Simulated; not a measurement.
# Bands by layer and vacuum level of the (100) face of rock-salt LiF (16-atom slab), part 2 of 3

Wanted: the bands by layer, the work function or ionisation potential, and valence spectra of the (100) face of rock-salt LiF (16-atom slab).

DFT, PBEsol, plane-wave PAW, scalar-relativistic; PAW set soft_1.

So far, gap on the k-mesh (eV): step 2 (relaxation) 6.98.

### 3. Layer-resolved bands, DOS and potential (continued)

A(k,E), total over k along the path and E. Zero: valence-band maximum.

Ten even steps from '_' (0.0 eV⁻¹) to '@' (12.0 eV⁻¹), each cell a mean:
```
________..__........__..__________________..............____
__________..__..__....______________________....__....______
____________..____....______________________....____..______
____________........__________________________......________
____________________________________________________________
____________________________________________________________
____________________________________________________________
____________________________________________________________
____________________________________________________________
____________________________________________________________
____________________________________________________________
____________________________________________________________
____________________________________________________________
____________________________________________________________
________......::::::....::::....__________......::::......::
::::--==++##@@@@@@@@%%%%@@@@@@**==------++##%%@@@@@@@@%%@@@@
####%%%%%%%%%%%%@@%%##****++**%%@@%%%%@@@@##%%%%@@%%%%##**++
####**++****++----======------==++++**++==++++==----====----
====**%%**--::....::--========++**##++==++++--::....::======
==++==::..::::....::::::------------====--::::::....::::----
::::..__________..______________________________..__________
____________________________________________________________
```
Columns: k along the path (Å⁻¹) from 0 to 6.23 (not evenly spaced); rows upwards: E (eV) from -4.19 to 9.21.

A(k,E), top over k along the path and E. Zero: valence-band maximum.

Ten even steps from '_' (0.00 eV⁻¹) to '@' (3.26 eV⁻¹), each cell a mean:
```
________..____________::__________________..__________....__
__________..________..______________________..________..____
__________....____....______________________....____....____
____________..::::::__________________________::::::..______
____________________________________________________________
____________________________________________________________
____________________________________________________________
____________________________________________________________
____________________________________________________________
____________________________________________________________
____________________________________________________________
____________________________________________________________
____________________________________________________________
____________________________________________________________
________......::::::::::::::::..__________....::::::::::::::
------==++##@@@@@@@@%%%%%%%%%%**========++##%%@@@@@@@@%%%%%%
++++####%%############++++++++##%%##%%@@%%############**++++
##****++++++==------====--::::--==++++====++==------====----
====++**++--::....::--========++****++++++++--::....::--====
====--::..............::::::::::::::----::..............::::
::..________________________________________________________
____________________________________________________________
```
Columns: k along the path (Å⁻¹) from 0 to 6.23 (not evenly spaced); rows upwards: E (eV) from -4.19 to 9.21.

A(k,E), middle over k along the path and E. Zero: valence-band maximum.

Values in eV⁻¹, 12 rows by 16 columns, each cell a mean:
```
0.01 0.01 0.01 0.16 0.40 0.08 0.01 0.01 0.01 0.01 0.01 0.01 0.20 0.37 0.04 0.01
0.01 0.01 0.01 0.02 0.03 0.01 0.01 0.01 0.01 0.01 0.01 0.01 0.02 0.03 0.01 0.01
0.01 0.01 0.01 0.01 0.02 0.01 0.01 0.01 0.01 0.01 0.01 0.01 0.02 0.02 0.01 0.01
0.01 0.01 0.01 0.02 0.02 0.02 0.01 0.01 0.01 0.01 0.01 0.01 0.02 0.02 0.02 0.01
0.02 0.02 0.02 0.02 0.02 0.02 0.02 0.02 0.02 0.02 0.02 0.02 0.02 0.02 0.02 0.02
0.03 0.03 0.03 0.04 0.04 0.04 0.04 0.04 0.03 0.03 0.03 0.03 0.04 0.04 0.04 0.04
0.05 0.05 0.07 0.08 0.09 0.08 0.08 0.07 0.06 0.05 0.06 0.07 0.08 0.09 0.08 0.08
0.12 0.14 0.22 0.31 0.35 0.31 0.29 0.27 0.19 0.15 0.16 0.23 0.32 0.35 0.31 0.29
0.98 1.72 2.60 3.37 3.68 3.38 3.39 3.33 2.52 1.83 2.03 2.89 3.43 3.65 3.37 3.39
3.58 3.06 2.98 2.68 2.40 2.46 1.84 1.79 2.52 3.02 2.94 2.63 2.60 2.42 2.37 1.80
2.27 2.46 1.70 1.07 0.91 1.30 1.93 2.04 2.23 2.43 2.29 1.75 1.07 0.93 1.42 1.97
0.69 0.27 0.15 0.21 0.30 0.18 0.19 0.21 0.20 0.23 0.23 0.16 0.22 0.29 0.18 0.20
```
Columns: k along the path (Å⁻¹) from 0 to 6.23 (not evenly spaced); rows upwards: E (eV) from -4.19 to 9.21.

Peaks of A(k,E) at the labelled points: for each region the eleven nearest the zero at most, each over 6 % of that point's highest, and the highest may be left out; weight and spread sum the levels within three half widths or 0.3 eV, so near peaks share levels. Peaks of the spectral function, the first 40 of 69 rows:

| point | weight on | E (eV) | A (1/eV) | weight near the peak | rms spread of levels (eV) |
| --- | --- | --- | --- | --- | --- |
| (½,0) | total | -3.01 | 6.678 | 6 | 0.196 |
| (½,0) | total | -2.69 | 5.951 | 8 | 0.323 |
| (½,0) | total | -2.31 | 5.66 | 6 | 0.318 |
| (½,0) | total | -1.85 | 6.28 | 8 | 0.368 |
| (½,0) | total | -1.15 | 14.13 | 12 | 0.189 |
| (½,0) | total | -0.43 | 4.604 | 4 | 0.291 |
| (½,0) | top | -2.95 | 1.542 | 1.392 | 0.183 |
| (½,0) | top | -2.69 | 1.628 | 1.866 | 0.294 |
| (½,0) | top | -2.31 | 1.393 | 1.525 | 0.319 |
| (½,0) | top | -1.21 | 3.207 | 2.714 | 0.178 |
| (½,0) | top | -0.41 | 1.848 | 1.086 | 0.163 |
| (½,0) | middle | -3.11 | 2.858 | 2.485 | 0.204 |
| (½,0) | middle | -2.69 | 2.224 | 3.294 | 0.34 |
| (½,0) | middle | -2.31 | 2.208 | 2.278 | 0.313 |
| (½,0) | middle | -1.87 | 2.306 | 2.555 | 0.349 |
| (½,0) | middle | -1.09 | 6.078 | 5.03 | 0.187 |
| Γ | total | -3.05 | 2.433 | 2 | 0.158 |
| Γ | total | -2.79 | 2.611 | 3 | 0.336 |
| Γ | total | -2.27 | 2.569 | 3 | 0.447 |
| Γ | total | -1.03 | 11.25 | 10 | 0.193 |
| Γ | total | -0.21 | 13.95 | 13 | 0.205 |
| Γ | total | 6.99 | 3.29 | 2 | 0.013 |
| Γ | total | 7.99 | 1.889 | 1 | 0 |
| Γ | total | 8.85 | 2.533 | 2 | 0.114 |
| Γ | top | -2.77 | 0.642 | 0.697 | 0.311 |
| Γ | top | -2.27 | 0.719 | 0.824 | 0.432 |
| Γ | top | -0.65 | 2.791 | 5.066 | 0.371 |
| Γ | top | -0.17 | 3.909 | 3.5 | 0.21 |
| Γ | top | 6.99 | 1.387 | 0.865 | 0.013 |
| Γ | top | 8.81 | 0.386 | 0.279 | 0.11 |
| Γ | middle | -3.07 | 1.226 | 0.867 | 0.144 |
| Γ | middle | -2.27 | 0.952 | 0.999 | 0.434 |
| Γ | middle | -1.07 | 4.589 | 4.18 | 0.2 |
| Γ | middle | -0.63 | 4.444 | 7.457 | 0.368 |
| Γ | middle | -0.27 | 4.922 | 5.312 | 0.254 |
| Γ | middle | 9.01 | 1.052 | 0.662 | 0.025 |
| (0,½) | total | -2.53 | 7.067 | 6 | 0.168 |
| (0,½) | total | -1.93 | 5.318 | 6 | 0.245 |
| (0,½) | total | -1.23 | 5.47 | 4 | 0.182 |
| (0,½) | total | -0.39 | 15.52 | 14 | 0.25 |

The DOS has structure finer than the step of the table below, so its rows give means over 2 eV, whole bins alone (the curve runs from -21.8 to 12.4 eV). Peaks (eV: height): total -19.5: 26.6, -2.5: 17.3, -0.4: 28.5, 11.1: 7.70; F 2p -2.5: 16.1, -0.4: 28.3; Li 2s 10.0: 1.92, 10.6: 2.46, 11.1: 2.95, 11.8: 2.27; Li 2p* 9.3: 1.14, 10.0: 1.99, 11.1: 4.15, 12.2: 4.63; F 2s -19.5: 25.8.

* holds the states left over by the projection beside any projected weight of its own. DOS against E, zero at the valence-band maximum; means over each step; values in states/eV/cell:

| E (eV) | total | F 2p | Li 2s | Li 2p* | F 2s |
| --- | --- | --- | --- | --- | --- |
| -20 | 7.38 | 0.00454 | 0.435 | 0 | 6.93 |
| -18 | 0.618 | 4.5e-4 | 0.0128 | 0 | 0.604 |
| -16 | 0 | 0 | 0 | 0 | 0 |
| -14 | 0 | 0 | 0 | 0 | 0 |
| -12 | 0 | 0 | 0 | 0 | 0 |
| -10 | 0 | 0 | 0 | 0 | 0 |
| -8 | 0 | 0 | 0 | 0 | 0 |
| -6 | 0 | 0 | 0 | 0 | 0 |
| -4 | 0.149 | 0.144 | 9.0e-4 | 0.00371 | 1.2e-4 |
| -2 | 12.1 | 11.5 | 0.441 | 0.145 | 0.0428 |
| 0 | 11.7 | 11.6 | 0.0567 | 0.0838 | 0.00784 |
| 2 | 0 | 0 | 0 | 0 | 0 |
| 4 | 0 | 0 | 0 | 0 | 0 |
| 6 | 0.0162 | 3.1e-4 | 0.00965 | 0.00508 | 0.00119 |
| 8 | 0.923 | 0.0197 | 0.451 | 0.411 | 0.0405 |
| 10 | 3.20 | 0.111 | 1.35 | 1.53 | 0.210 |

Sums over each group's atoms; a table of it gives point samples, which can step over narrow peaks. Table of DOS of the group by E, zero at the valence-band maximum; 7 of 15 lines; values in states/eV:

| E (eV) | other layers: F 2p | middle: F 2p | layer 1: F 2p | layer 2: F 2p | layer 3: F 2p | other layers: Li 2s | middle: Li 2s |
| --- | --- | --- | --- | --- | --- | --- | --- |
| -21 | 0 | 0 | 0 | 0 | 0 | 0 | 0 |
| -20 | 1.0e-4 | 2.5e-5 | 4.6e-5 | 1.7e-5 | 4.2e-5 | 0.200 | 0.166 |
| -19 | 0.00273 | 1.2e-4 | 0.00184 | 6.0e-4 | 2.9e-4 | 0.138 | 0.00177 |
| -18 | 0 | 0 | 0 | 0 | 0 | 0 | 0 |
| -17 | 0 | 0 | 0 | 0 | 0 | 0 | 0 |
| -16 | 0 | 0 | 0 | 0 | 0 | 0 | 0 |
| -15 | 0 | 0 | 0 | 0 | 0 | 0 | 0 |
| -14 | 0 | 0 | 0 | 0 | 0 | 0 | 0 |
| -13 | 0 | 0 | 0 | 0 | 0 | 0 | 0 |
| -12 | 0 | 0 | 0 | 0 | 0 | 0 | 0 |
| -11 | 0 | 0 | 0 | 0 | 0 | 0 | 0 |
| -10 | 0 | 0 | 0 | 0 | 0 | 0 | 0 |
| -9 | 0 | 0 | 0 | 0 | 0 | 0 | 0 |
| -8 | 0 | 0 | 0 | 0 | 0 | 0 | 0 |
| -7 | 0 | 0 | 0 | 0 | 0 | 0 | 0 |
| -6 | 0 | 0 | 0 | 0 | 0 | 0 | 0 |
| -5 | 0 | 0 | 0 | 0 | 0 | 0 | 0 |
| -4 | 0 | 0 | 0 | 0 | 0 | 0 | 0 |
| -3 | 0.725 | 0.741 | 0.0496 | 0.288 | 0.387 | 0.00778 | 0.00736 |
| -2 | 4.34 | 2.66 | 1.40 | 1.88 | 1.06 | 0.246 | 0.148 |
| -1 | 8.27 | 5.16 | 2.71 | 2.69 | 2.87 | 0.0937 | 0.0417 |
| 0 | 2.96 | 0.826 | 1.94 | 0.562 | 0.452 | 0.00418 | 6.4e-4 |
| 1 | 0 | 0 | 0 | 0 | 0 | 0 | 0 |
| 2 | 0 | 0 | 0 | 0 | 0 | 0 | 0 |
| 3 | 0 | 0 | 0 | 0 | 0 | 0 | 0 |
| 4 | 0 | 0 | 0 | 0 | 0 | 0 | 0 |
| 5 | 0 | 0 | 0 | 0 | 0 | 0 | 0 |
| 6 | 0 | 0 | 0 | 0 | 0 | 0 | 0 |
| 7 | 0.00396 | 0 | 0.00253 | 0.00143 | 7.5e-6 | 0.118 | 8.3e-5 |
| 8 | 0.0117 | 0 | 0.00948 | 0.00221 | 2.1e-5 | 0.255 | 9.0e-5 |
| 9 | 0.0151 | 0.00113 | 0.0118 | 0.00261 | 6.8e-4 | 0.329 | 0.0581 |
| 10 | 0.0439 | 0.0312 | 0.0183 | 0.0114 | 0.0142 | 0.630 | 0.265 |
| 11 | 0.0770 | 0.0562 | 0.0224 | 0.0253 | 0.0294 | 0.894 | 0.539 |
| 12 | 0.0599 | 0.0466 | 0.0189 | 0.0207 | 0.0203 | 0.659 | 0.445 |

Simulated valence spectra by photon energy, shown to 13 eV, since a deeper line would dwarf them at some energies; the 100 % can be that line's tail at the edge; this run's widths, added to any smearing of the DOS itself: Gaussian 0.1 eV, Lorentzian 0.1 eV plus 0.05 an eV of depth. Table of intensity by binding energy, zero at the valence-band maximum; values in % of the maximum within 13 eV:

| binding energy (eV) | 21.2 eV | 150 eV | 250 eV | 1486.7 eV | 5950 eV |
| --- | --- | --- | --- | --- | --- |
| -1.0 | 1.20 | 1.23 | 1.25 | 1.48 | 2.25 |
| -0.5 | 2.69 | 2.74 | 2.74 | 2.97 | 3.77 |
| 0.0 | 30.5 | 31.9 | 31.0 | 29.8 | 30.0 |
| 0.5 | 98.4 | 97.8 | 98.2 | 98.9 | 99.3 |
| 1.0 | 79.2 | 78.2 | 78.9 | 80.5 | 82.9 |
| 1.5 | 43.9 | 43.1 | 43.7 | 46.1 | 51.6 |
| 2.0 | 43.2 | 42.5 | 43.1 | 45.8 | 52.9 |
| 2.5 | 44.6 | 42.2 | 43.7 | 47.0 | 51.5 |
| 3.0 | 11.3 | 10.7 | 11.1 | 12.2 | 13.9 |
| 3.5 | 2.25 | 2.19 | 2.29 | 2.79 | 4.16 |
| 4.0 | 1.03 | 1.04 | 1.10 | 1.55 | 2.93 |
| 4.5 | 0.631 | 0.658 | 0.709 | 1.16 | 2.61 |
| 5.0 | 0.434 | 0.472 | 0.520 | 0.994 | 2.52 |
| 5.5 | 0.319 | 0.366 | 0.414 | 0.915 | 2.55 |
| 6.0 | 0.246 | 0.299 | 0.349 | 0.884 | 2.63 |
| 6.5 | 0.196 | 0.256 | 0.308 | 0.882 | 2.76 |
| 7.0 | 0.160 | 0.226 | 0.282 | 0.900 | 2.93 |
| 7.5 | 0.133 | 0.206 | 0.266 | 0.936 | 3.14 |
| 8.0 | 0.113 | 0.193 | 0.258 | 0.986 | 3.38 |
| 8.5 | 0.0967 | 0.186 | 0.256 | 1.05 | 3.67 |
| 9.0 | 0.0839 | 0.182 | 0.259 | 1.13 | 4.01 |
| 9.5 | 0.0735 | 0.183 | 0.267 | 1.23 | 4.40 |
| 10.0 | 0.0650 | 0.186 | 0.279 | 1.35 | 4.86 |
| 10.5 | 0.0579 | 0.194 | 0.297 | 1.49 | 5.41 |
| 11.0 | 0.0518 | 0.205 | 0.320 | 1.65 | 6.06 |
| 11.5 | - | 0.220 | 0.351 | 1.86 | 6.83 |
| 12.0 | - | 0.240 | 0.389 | 2.11 | 7.77 |
| 12.5 | - | 0.266 | 0.437 | 2.41 | 8.93 |

Maxima picked by a test of local sharpness, so broad peaks and shoulders can be missing; peaks within 0.45 eV of a curve's cut are left out. Valence peaks, by row:

| photon energy (eV) | binding energy (eV) | height (% of the maximum within 13 eV) | main shell | its share (%) |
| --- | --- | --- | --- | --- |
| 21.2 | 2.388 | 48.07 | F 2p | 98.68 |
| 21.2 | 0.438 | 100 | F 2p | 99.88 |
| 150 | 19.39 | 31.45 | F 2s | 99.68 |
| 150 | 2.338 | 45.82 | F 2p | 99.26 |
| 150 | 0.438 | 100 | F 2p | 99.88 |
| 250 | 19.39 | 55.27 | F 2s | 99.8 |
| 250 | 2.338 | 47.24 | F 2p | 98.87 |
| 250 | 0.438 | 100 | F 2p | 99.81 |
| 1487 | 19.44 | 332.3 | F 2s | 99.95 |
| 1487 | 2.388 | 50.75 | F 2p | 95.03 |
| 1487 | 0.438 | 100 | F 2p | 98.96 |
| 5950 | 19.44 | 1248 | F 2s | 99.97 |
| 5950 | 2.338 | 56.65 | F 2p | 82.91 |
| 5950 | 1.888 | 53.19 | F 2p | 77.73 |
| 5950 | 0.438 | 100 | F 2p | 96.18 |

The planar mean, electrostatic potential oscillates, so the rows of the table below give means over windows of 1.95 Å about each position, cut where the curve ends. Its maxima inside the range that stand out by 2 % of the span (Å: eV): 9.1: 5.84, 11.0: 5.96, 13.1: 5.93, 15.0: 6.00, 17.0: 5.93, 19.1: 5.96, 21.0: 5.84. Its minima: 8.1: -6.37, 10.0: -6.59, 12.0: -6.41, 14.1: -6.53, 16.0: -6.53, 18.1: -6.41, 20.1: -6.59, 22.0: -6.37.

From the valence-band maximum. The planar mean, electrostatic potential by z; means over each step:

| z (Å) | planar mean, electrostatic potential (eV) |
| --- | --- |
| 0.97 | 7.68 |
| 2.92 | 7.68 |
| 4.87 | 7.68 |
| 6.82 | 5.76 |
| 8.77 | 0.505 |
| 10.72 | 0.521 |
| 12.67 | 0.499 |
| 14.62 | 0.526 |
| 16.57 | 0.433 |
| 18.52 | 0.423 |
| 20.47 | 0.312 |
| 22.42 | 0.920 |
| 24.38 | 7.65 |
| 26.32 | 7.68 |
| 28.27 | 7.68 |

Measured cost: 13 s on 4 threads of Arm Neoverse V2, shared host (SCF, states at listed k-points and DOS, PBEsol, LiF, 16 atoms, k-mesh 12×12×1, cutoff 420 eV).

(Part 2 of 3 ends here.)

[Logs are printed without paths, hosts, clocks, repeated set-up lines and the standing remarks that a program may print on its own settings, such as how far it seeks lower states.]

[Hosts, paths, dates, database ids (printed as entryN), source tags and the programs' standing remarks are cut or masked in the printed files.]

[Maps of the electrostatic potential energy from the program leave out the sawtooth potential of an applied field or a dipole correction, so their vacuum need not be flat; work functions include it.]
